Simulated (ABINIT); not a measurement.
A series of runs on BP (F-43m).

```
B P
1.0
     0.00000    2.26900    2.26900
     2.26900    0.00000    2.26900
     2.26900    2.26900    0.00000
B P
1 1
Direct
  0.00000 0.00000 0.00000
  0.25000 0.25000 0.25000
```

The cell and positions come from the Crystallography Open Database and are kept as given unless a step says otherwise.

G0W0 on PBE (6×6×6 mesh, Godby-Needs plasmon pole), bands and screening cutoff raised together. Program: ABINIT 10.8.3.

```tsv
run	1000 / bands	G0W0 gap (eV)
597 bands, screening to 598.7 eV	1.675	2.099
412 bands, screening to 466.9 eV	2.427	2.095
279 bands, screening to 359.2 eV	3.584	2.088
183 bands, screening to 269.4 eV	5.464	2.078
78 bands, screening to 149.7 eV	12.82	2.022
```

Fit the values against 1000 / bands by a straight line and predict the withheld run, 121 bands, screening to 203.5 eV (1000 / bands = 8.264). How good is the prediction?

Least squares: the means are x = 5.194 and y = 2.076 eV; Σ(x − x̄)(y − ȳ) = -0.5641 and Σ(x − x̄)² = 80.87, so the slope is -0.006976.

G0W0: 2.113 −0.00698 x eV, with an r.m.s. residual of 0.002 eV. It predicts 2.055 eV; the run gave 2.059 eV, a miss of +0.004 eV, 5 % of the range of the series. The prediction is good.

The intercept estimates the gap at the basis limit on this mesh.

Limits: not at the basis limit.

Measured cost of this study's runs, whether or not they are used above (ABINIT, PBE, BP, 2 atoms, cutoff 34 Ha), all on 4 MPI ranks of Arm Neoverse V1, shared host:

| run | k-mesh | bands | screening cutoff | frequencies | wall time |
| --- | --- | --- | --- | --- | --- |
| SCF | 8×8×8 | – | – | – | 4.3 s |
| states at fixed density | 6×6×6 | 605 | – | – | 19 s |
| screening | 6×6×6 | 78 | 5.5 Ha | plasmon pole | 30 s |
| G0W0 self-energy | 6×6×6 | 78 | 5.5 Ha | plasmon pole | 8.3 s |
| screening | 6×6×6 | 121 | 7.5 Ha | plasmon pole | 54 s |
| G0W0 self-energy | 6×6×6 | 121 | 7.5 Ha | plasmon pole | 20 s |
| screening | 6×6×6 | 183 | 9.9 Ha | plasmon pole | 92 s |
| G0W0 self-energy | 6×6×6 | 183 | 9.9 Ha | plasmon pole | 57 s |
| screening | 6×6×6 | 279 | 13.2 Ha | plasmon pole | 3.1 min |
| G0W0 self-energy | 6×6×6 | 279 | 13.2 Ha | plasmon pole | 2.4 min |
| screening | 6×6×6 | 412 | 17.2 Ha | plasmon pole | 11 min |
| G0W0 self-energy | 6×6×6 | 412 | 17.2 Ha | plasmon pole | 9.3 min |
| screening | 6×6×6 | 597 | 22 Ha | plasmon pole | 27 min |
| G0W0 self-energy | 6×6×6 | 597 | 22 Ha | plasmon pole | 24 min |

Each time is that of one step. Some steps read the files of earlier runs, which need not all be listed here.

[Paths, hosts, dates, memory and timing lines, banners, echoed tables and standing remarks are left out of the program output.]

[Logs are printed without paths, hosts, clocks, repeated set-up lines and the standing remarks that a program may print on its own settings, such as how far it seeks lower states.]

[Runs of the session that timed out or met a known fault of the program may be left out.]

[Hosts, paths, dates, database ids (printed as entryN), source tags and the programs' standing remarks are cut or masked in the printed files.]

[G0W0 gaps are taken among the corrected bands and points alone; a level outside them can change the order at an edge.]

[Where the unnamed code stands beside ABINIT at settings called matched, ABINIT's density can come from a denser mesh and the files from another edition; pairs whose starting gaps differed by over 0.03 eV were left out, so agreement reads better than it is.]
